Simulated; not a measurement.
# Si_Ca (+2) in a 80-atom cell of CaMg3Si4O12 (C2), part 2 of 2

How does the lattice of CaMg3Si4O12 (C2) respond to Si_Ca at charge +2, and which states lie at the filling edge? The model is a cell of 80 host atoms with 1 Ca taken out and 1 Si put in.

Plane-wave PAW DFT, PBEsol; relaxation and single points of a defect supercell at fixed charge in a uniform background.

So far: The starting structure; Relaxing the atoms, PBEsol.

## 2. Relaxing the atoms, PBEsol (continued)

Level of this step: plane-wave PAW DFT, PBEsol; relaxation of all atoms of a defect supercell at fixed charge in a uniform background.

The steps of the relaxation:

```csv
step,energy less that of the first step (eV),largest force component (eV/Å)
1,0.0000,3.7561
2,-2.8260,2.8325
3,-5.9378,3.3447
4,-7.6877,2.4147
5,-8.5740,1.2098
6,-9.0616,1.3290
7,-9.2608,0.2982
8,-9.2980,0.1243
9,-9.3072,0.0412
10,-9.3087,0.0100
```

The atoms that moved most (Å, from the sites as typed, ahead of the random displacement, the mean shift of all atoms taken out):

```csv
atom,dx,dy,dz,length
Si2,-0.001,-0.808,0.000,0.808
O60,-0.203,0.262,-0.650,0.730
O61,0.204,0.261,0.649,0.729
Mg6,0.001,-0.430,-0.001,0.430
O73,-0.002,0.293,-0.146,0.327
O80,0.002,0.288,0.142,0.321
O72,-0.018,0.320,0.004,0.321
O65,0.019,0.319,-0.006,0.320
```

The largest force component ends at 0.0100 eV/Å, within the tolerance of 0.02 eV/Å. The energy fell by 9.31 eV, counted from the randomly displaced start.

Neighbours of Si2 at the end:

```csv
atom,distance (Å)
O61,1.644
O60,1.644
O38,1.669
O34,1.670
Mg12,2.926
Mg9,2.926
Si18,3.085
Si22,3.086
Mg6,3.111
```

Among the atoms that came to bonding distance: O34–Si2 1.67 Å (from 2.35); O38–Si2 1.67 Å (from 2.35); O60–Si2 1.64 Å (from 2.27).

## 3. Single point on the relaxed structure

Defect states can disperse in a cell of this size, so the energy is taken again at a 2×2×2 shifted mesh, on the relaxed structure. This run also reports how far each state near the gap is spread.

The sampling is now a 2×2×2 shifted mesh.

File qp2.point/input.yaml:

```yaml
crystal:
  checkpoint: "../qp2.relax_smeared.run"
  host: checkpoint
total_charge: 2
basis:
  ecutwfc: 420
  xc_grid: 2
hamiltonian:
  xc: pbesol
kpoints:
  mp_grid: { grid: [2, 2, 2], shift: [0.5, 0.5, 0.5] }
scf:
  occupations: { method: fermi_dirac, width: 0.01 }
  max_iter: 80
output:
  forces: true
  eigenvalues: true
  charged_corrections:
    epsilon: [[2.95, 0.0, 0.03], [0.0, 2.96, 0.0], [0.03, 0.0, 3.03]]
    static_epsilon: [[8.32, 0.0, -0.49], [0.0, 8.02, 0.0], [-0.49, 0.0, 7.21]]
    defect_position: [0.400579, 0.099421, 0.900579]
  eigenstates: { localisation: true }
  populations: true
  band_densities: [{ bands: [v1, v1] }, { bands: [c1, c1] }]
  write_density: true
  write_potential: true
  volumetric_format: npy
checkpoint:
  read: "../qp2.relax_smeared.run"
  write: "../qp2.point.run"
  compress: false
  write_wavefunctions: false
  write_every: 100000
```

Command:

```console
$ dft run input.yaml --threads 4 --pin off --max-ram 7536MiB --backend cpu --events-out ev --progress --plain --runs-dir out
```

Numbers of over 12 decimals in the logs are rounded to 6 here.

The log of the run:

```text
[...]
crystal.checkpoint: the structure is that of <dir>, a `relax` run, at its step 10: its result, under pbesol at a charge of 2 e; 80 atoms read, 0 with a starting moment; crystal.structure_sha256 for this input is
[...]
Crystal: 80 atoms, lattice volume = 867.851 Å³
Basis set: ecut = 420 eV, 16945 PW (Γ), exchange–correlation on 144×144×180 points (8 copies of the dense FFT grid, shifted against one another)
Bands: 332, of which v1, the nominal top of the filled ones, is band 252 counted from 1 (251 counted from 0)
Symmetry: 1 space group operations
[...]
k-points: 4 of 8 (time reversal used)
[...]
Stability of the state it starts from, as read at its close in the unpolarized treatment: not read negative (Ritz values of 1 − χ₀K, real part plus size of imaginary part, from 1.0 to 1.3, by its mixing steps under no symmetry)
[...]
iter 1 solved again at ethr=3.23e-7 eV; its pass at ethr=3.10e-3 eV (dr2=1.63e-3 eV) is discarded
[...]
SCF iter   5: F=-65936.044270 eV  HF=-65936.044270 eV  |F-HF|=7.23e-9  |Δ(HF+E_count)|=   7.76e-8  Δρ=3.03e-6  dr2=6.48e-8  ethr=1.98e-11  ⟨swp⟩=11.8  Hψ=8900  notcnv=0
SCF 1 converged in 5 iterations: F = -65936.044270 eV  dr2 = 6.48e-8
[...]
SCF converged after 5 iterations
Free energy (F): -65936.044270 eV
[...]
Internal energy: -65936.044270 eV  (E = F + TS)
E sigma→0 (E₀):  -65936.044270 eV
Fermi energy:    8.011942 eV
[...]
--- Forces (eV/Å), atoms counted from 1 ---
  atom   1  Ca     0.00369014    -0.00092451    -0.00264012
  atom   2  Si     0.00354770     0.01055051     0.00196968
  [... 25 atoms left out ...]
  atom  28  Si     0.00003745    -0.00714160     0.00336611
  atom  29  Si    -0.00204767    -0.00175059     0.00396518
  [... 4 atoms left out ...]
  atom  34  O      0.00004037     0.00343914    -0.00285097
  [... 3 atoms left out ...]
  atom  38  O      0.00465402    -0.00790620    -0.00592656
  [... 21 atoms left out ...]
  atom  60  O      0.00849518    -0.00438073     0.00707315
  atom  61  O     -0.00702190    -0.00449175    -0.00398977
  [... 3 atoms left out ...]
  atom  65  O      0.00177349     0.00225862    -0.00465824
  [... 6 atoms left out ...]
  atom  72  O     -0.00041185     0.00852359    -0.00716292
  [... 7 atoms left out ...]
  atom  80  O      0.00371272    -0.00056220     0.00105680
  max |Σ_I F_I| component: 1.15e-4 eV/Å
[...]
F Makov-Payne    = n/a  (the rows are of the electrons' constant alone; dft place-levels tells what screens the charge)
[...]
--- Band table (eV) ---
[...]
[... further k-points left out ...]
--- Löwdin populations: 80 sites ---
  site symbol       q [e]
     0     Ca      8.2354
     1     Si      2.3148
  [... 25 atoms left out ...]
    27     Si      2.3269
    28     Si      2.3268
  [... 4 atoms left out ...]
    33      O      6.8357
  [... 3 atoms left out ...]
    37      O      6.8355
  [... 21 atoms left out ...]
    59      O      6.7685
    60      O      6.7684
  [... 3 atoms left out ...]
    64      O      6.7878
  [... 6 atoms left out ...]
    71      O      6.7879
  [... 7 atoms left out ...]
    79      O      6.7998
  spilling = 0.011301 (of n_electrons = 504.000000)
--- Band densities, each state counted as filled ---
  window                                       electrons  max residual (eV)  cut levels
  bands: [v1, v1]                               2.000000             2.1e-9           0
  bands: [c1, c1]                               2.000000             1.5e-4           0
```

The job ended after 80 s (4 threads of Arm Neoverse V2, shared host; peak memory 4.9 GiB; 5 min of CPU time).

Under PBEsol at a 2×2×2 shifted mesh the largest force component on this structure is 0.01 eV/Å.

From eigenstates.tsv, first k-point; energies on the run's zero. The participation number counts the atoms that a state is spread over, of 80; bands count from 0.

```csv
spin,band,energy (eV),occupation,participation,largest share on,share
both,246,5.472,2.00,16.3,O57,0.15
both,247,5.510,2.00,10.0,O57,0.26
both,248,5.521,2.00,8.6,O64,0.29
both,249,5.555,2.00,21.1,O59,0.10
both,250,5.613,2.00,10.9,O62,0.14
both,251,5.683,2.00,11.5,O63,0.17
both,252,10.330,0.00,24.0,Si2,0.15
both,253,11.355,0.00,19.9,Si2,0.18
both,254,12.093,0.00,41.1,Mg14,0.09
both,255,12.309,0.00,36.0,Mg15,0.10
both,256,12.476,0.00,45.2,Si2,0.05
```

Under PBEsol at the first k-point of a 2×2×2 shifted mesh, the highest filled state is spread over 11 of 80 atoms, and the lowest empty one, 4.65 eV above it, is spread over 24 of 80 atoms.

Valence electrons by atom (Löwdin), nearest atoms first, with the excess over far atoms of the same element, which can also hold differences between inequivalent host sites (the log counts sites from 0):

```csv
atom,distance from the centre (Å),electrons,excess
Si2,0.81,2.315,-0.071
O61,1.55,6.768,-0.200
O60,1.56,6.768,-0.200
O38,2.25,6.836,-0.133
O34,2.25,6.836,-0.133
O65,2.77,6.788,-0.181
O72,2.78,6.788,-0.181
Si29,2.82,2.327,-0.059
```

Smooth density of the highest filled band in the ac plane at fractional y = 0.099, through the centre, with atoms of Ca and Si and Mg and O within 0.45 Å of it.

Values in units of 1e-2 Å⁻³, 13 rows by 16 columns, each cell a mean:
```
0.0 0.0 0.0 0.0 0.0 0.0 0.0 0.0 0.1 0.2 0.0 0.0 0.0 0.0 0.0 0.0
0.0 0.0 0.0 0.0 0.0 0.0 0.0 0.0 0.0 0.0 0.0 0.0 0.0 0.0 0.0 0.0
0.0 0.1 0.0 0.0 0.0 0.0 0.0 0.0 0.0 0.0 0.1 0.3 0.0 0.0 0.0 0.0
0.0 0.0 0.0 0.0 0.0 0.0 0.0 0.0 0.0 0.0 0.0 0.1 0.1 0.0 0.0 0.0
0.0 0.0 0.0 0.0 0.0 0.0 0.0 0.0 0.0 0.0 0.0 0.0 0.0 0.0 0.0 0.0
0.0 0.1 0.0 0.0 0.0 0.0 0.0 0.1 0.0 0.0 0.0 0.0 0.1 0.2 0.1 0.0
0.1 0.3 0.3 0.0 0.0 0.0 0.0 0.0 0.0 0.2 0.0 0.0 0.0 0.1 0.1 0.0
0.0 0.1 0.1 0.0 0.0 0.1 0.1 0.0 0.0 0.0 0.0 0.0 0.0 0.0 0.0 0.0
0.1 0.2 0.1 0.0 0.0 0.1 0.1 0.0 0.1 0.1 0.1 0.2 0.0 0.0 0.0 0.0
0.0 0.1 0.1 0.0 0.2 0.7 0.3 0.0 0.0 0.2 2.0 1.4 0.2 0.0 0.0 0.0
0.0 0.0 0.0 0.0 0.0 0.1 0.1 0.1 0.0 0.0 0.1 0.3 0.1 0.0 0.0 0.0
0.0 0.0 0.0 0.0 0.0 0.0 0.0 0.0 0.0 0.0 0.0 0.0 0.1 0.1 0.0 0.0
0.0 0.0 0.0 0.0 0.0 0.0 0.0 0.0 0.1 0.1 0.0 0.0 0.2 0.9 0.1 0.0
```
Columns run along a (10.3 Å), rows up along c (13.2 Å). Atoms in or near the plane, at fractional coordinates: Ca at (0.40, 0.40), Si at (0.36, 0.85), Mg at (0.87, 0.37), Mg at (0.85, 0.88), Si at (0.45, 0.16), Si at (0.45, 0.65), O at (0.07, 0.34), O at (0.07, 0.84), O at (0.84, 0.07), O at (0.84, 0.57), O at (0.68, 0.29), O at (0.71, 0.79).

Smooth density of the lowest empty band in the ac plane at fractional y = 0.099, through the centre, with atoms of Ca and Si and Mg and O within 0.45 Å of it.

Values in Å⁻³, 13 rows by 16 columns, each cell a mean:
```
0.00 0.00 0.00 0.00 0.04 0.13 0.10 0.03 0.00 0.00 0.00 0.00 0.00 0.00 0.00 0.00
0.00 0.00 0.00 0.00 0.01 0.04 0.18 0.12 0.03 0.00 0.00 0.00 0.00 0.00 0.00 0.00
0.00 0.00 0.00 0.00 0.00 0.00 0.03 0.07 0.03 0.01 0.00 0.01 0.00 0.00 0.00 0.00
0.00 0.00 0.00 0.00 0.00 0.00 0.01 0.00 0.01 0.01 0.00 0.00 0.00 0.00 0.00 0.00
0.00 0.00 0.00 0.00 0.00 0.00 0.00 0.00 0.00 0.00 0.00 0.00 0.00 0.00 0.00 0.00
0.00 0.00 0.00 0.00 0.00 0.00 0.00 0.00 0.00 0.00 0.00 0.00 0.00 0.00 0.00 0.00
0.00 0.00 0.00 0.00 0.00 0.00 0.00 0.00 0.00 0.00 0.00 0.00 0.00 0.00 0.00 0.00
0.00 0.00 0.00 0.00 0.00 0.00 0.00 0.00 0.00 0.00 0.00 0.00 0.00 0.00 0.00 0.00
0.00 0.00 0.00 0.00 0.00 0.00 0.00 0.00 0.00 0.00 0.00 0.00 0.00 0.00 0.00 0.00
0.00 0.00 0.00 0.00 0.00 0.00 0.00 0.00 0.00 0.00 0.00 0.00 0.00 0.00 0.00 0.00
0.00 0.00 0.00 0.00 0.00 0.00 0.00 0.00 0.00 0.00 0.00 0.00 0.00 0.00 0.00 0.00
0.00 0.00 0.00 0.00 0.00 0.00 0.00 0.00 0.00 0.00 0.00 0.00 0.00 0.00 0.00 0.00
0.00 0.00 0.00 0.01 0.02 0.02 0.01 0.00 0.00 0.00 0.00 0.00 0.00 0.00 0.00 0.00
```
Columns run along a (10.3 Å), rows up along c (13.2 Å). Atoms in or near the plane, at fractional coordinates: Ca at (0.40, 0.40), Si at (0.36, 0.85), Mg at (0.87, 0.37), Mg at (0.85, 0.88), Si at (0.45, 0.16), Si at (0.45, 0.65), O at (0.07, 0.34), O at (0.07, 0.84), O at (0.84, 0.07), O at (0.84, 0.57), O at (0.68, 0.29), O at (0.71, 0.79).

Electrostatic potential energy in the ac plane at fractional y = 0.099, through the centre, with atoms of Ca and Si and Mg and O within 0.45 Å of it. With pseudopotentials it is smooth inside the atoms' cores, unlike the true potential.

Ten even steps from '_' (-43 eV) to '@' (12 eV), each cell a mean:
```
@@%%%%%%%%%%%%%%%%%%%%@@@@@@@@@@%%##@@@@@@%%%%##%%%%@@@@@@
@@@@%%%%%%%%%%##==--==##%%@@@@@@@@@@@@@@@@%%**::..==##@@@@
@@@@@@@@@@@@%%##--____..**%%@@@@@@@@@@@@@@%%##::____--##@@
%%====##@@@@@@%%##--....==##@@@@@@@@@@@@@@@@%%##==::==##%%
@@++::--##@@@@@@@@%%##**##%%@@@@@@@@@@++--++%%@@%%%%%%%%@@
@@@@####%%@@@@@@@@@@####%%@@@@@@@@@@@@**::..==%%@@@@@@@@@@
@@@@@@@@@@@@@@@@@@@@%%**##%%@@@@@@@@@@@@##++++%%@@@@@@@@@@
@@@@@@@@@@@@@@@@@@@@##++==++##%%@@@@@@@@%%**==++##%%@@@@@@
@@@@@@@@@@@@@@@@@@@@##--____..**%%@@@@@@%%##==--++##@@@@@@
@@@@@@@@@@@@@@@@@@@@%%##--____==##@@@@@@@@@@%%++++##@@@@@@
@@@@@@@@@@@@@@@@@@@@@@@@%%**++**%%@@@@@@@@@@@@++::--##@@@@
@@@@@@@@@@@@@@@@@@%%%%@@@@@@%%####@@@@@@@@@@@@%%++--++@@@@
@@%%%%%%@@@@@@@@%%**++++##%%@@@@@@@@@@@@@@@@%%%%%%%%%%@@@@
@@@@@@@@@@@@@@@@##==____..++%%@@@@@@@@@@@@@@%%++::--**%%@@
@@@@@@@@@@@@@@@@%%**..____..**%%@@@@@@@@@@@@%%++____..++%%
%%++++%%@@@@@@@@@@@@##==----**%%@@@@@@@@@@@@@@%%**--::++%%
@@++--==%%@@@@@@@@@@@@@@%%%%%%@@@@@@**--++%%@@@@@@%%%%%%%%
@@@@%%##%%@@@@@@@@@@@@@@@@@@@@@@@@@@##::..--%%@@@@@@@@@@@@
@@@@@@@@@@@@@@@@@@@@%%####%%@@@@@@@@@@##++++##%%@@@@@@@@@@
@@@@@@@@@@@@@@@@@@@@%%++----**%%@@@@@@@@##++==++##@@@@@@@@
@@@@@@@@@@@@@@@@@@@@%%++____..++%%@@@@@@%%**----++%%@@@@@@
@@@@@@@@@@@@@@@@@@@@@@%%++::..==##@@@@@@@@%%##++++##@@@@@@
@@@@@@@@@@@@@@@@@@@@@@@@@@%%##****%%@@@@@@@@@@++::--##@@@@
%%%%%%@@@@@@@@@@@@@@@@@@@@@@@@**--++%%@@@@@@@@%%++--++@@@@
```
Columns run along a (10.3 Å; values clipped at the 3rd and 97th percentile), rows up along c (13.2 Å). Atoms in or near the plane, at fractional coordinates: Ca at (0.40, 0.40), Si at (0.36, 0.85), Mg at (0.87, 0.37), Mg at (0.85, 0.88), Si at (0.45, 0.16), Si at (0.45, 0.65), O at (0.07, 0.34), O at (0.07, 0.84), O at (0.84, 0.07), O at (0.84, 0.57), O at (0.68, 0.29), O at (0.71, 0.79).

## 4. Summary of results

| Quantity | Value |
| --- | --- |
| charge | +2 |
| total moment | none, the run has no spin polarisation |
| energy gained in the first finished relaxation of this state as set up | 9.31 eV, from the randomly displaced start |
| largest displacement from the ideal sites | 0.81 Å |
| neighbours of Si2 | O 1.64, O 1.64, O 1.67, O 1.67, Mg 2.93, Mg 2.93 Å |
| move of Si2 off its site | 0.81 Å |
| highest filled state at the first k-point | spread over 11 of 80 atoms |
| lowest empty state at the first k-point | 4.65 eV above it, spread over 24 of 80 atoms |

In words: At charge +2 the cell relaxes by 9.31 eV from its start (a figure that depends in part on that start) in its first finished relaxation; after the last one (PBEsol) atoms stand up to 0.81 Å from the ideal sites; at the first k-point the highest filled state is spread over 11 of 80 atoms and the lowest empty one lies 4.65 eV above it. The energy fell by 9.309 eV from the randomly displaced start; against the sites as typed, Si2 ends farthest off, by 0.81 Å, once the mean shift is taken out. Si2 ends 0.81 Å from where it was put, so the defect's name tells the start alone. Fixed occupations did not converge here, and a width of 0.01 eV did. Limits: PBEsol makes the gap too small and tends to spread out bound carriers.

[Logs are printed without paths, hosts, clocks, repeated set-up lines and the standing remarks that a program may print on its own settings, such as how far it seeks lower states.]

[Hosts, paths, dates, database ids (printed as entryN), source tags and the programs' standing remarks are cut or masked in the printed files.]

[A defect's name tells the site on which it was built; relaxed atoms can leave that site.]

[For some hosts the program warned that the k-mesh of the response run may be too coarse for force constants and the static dielectric constant; such warnings are not shown here.]
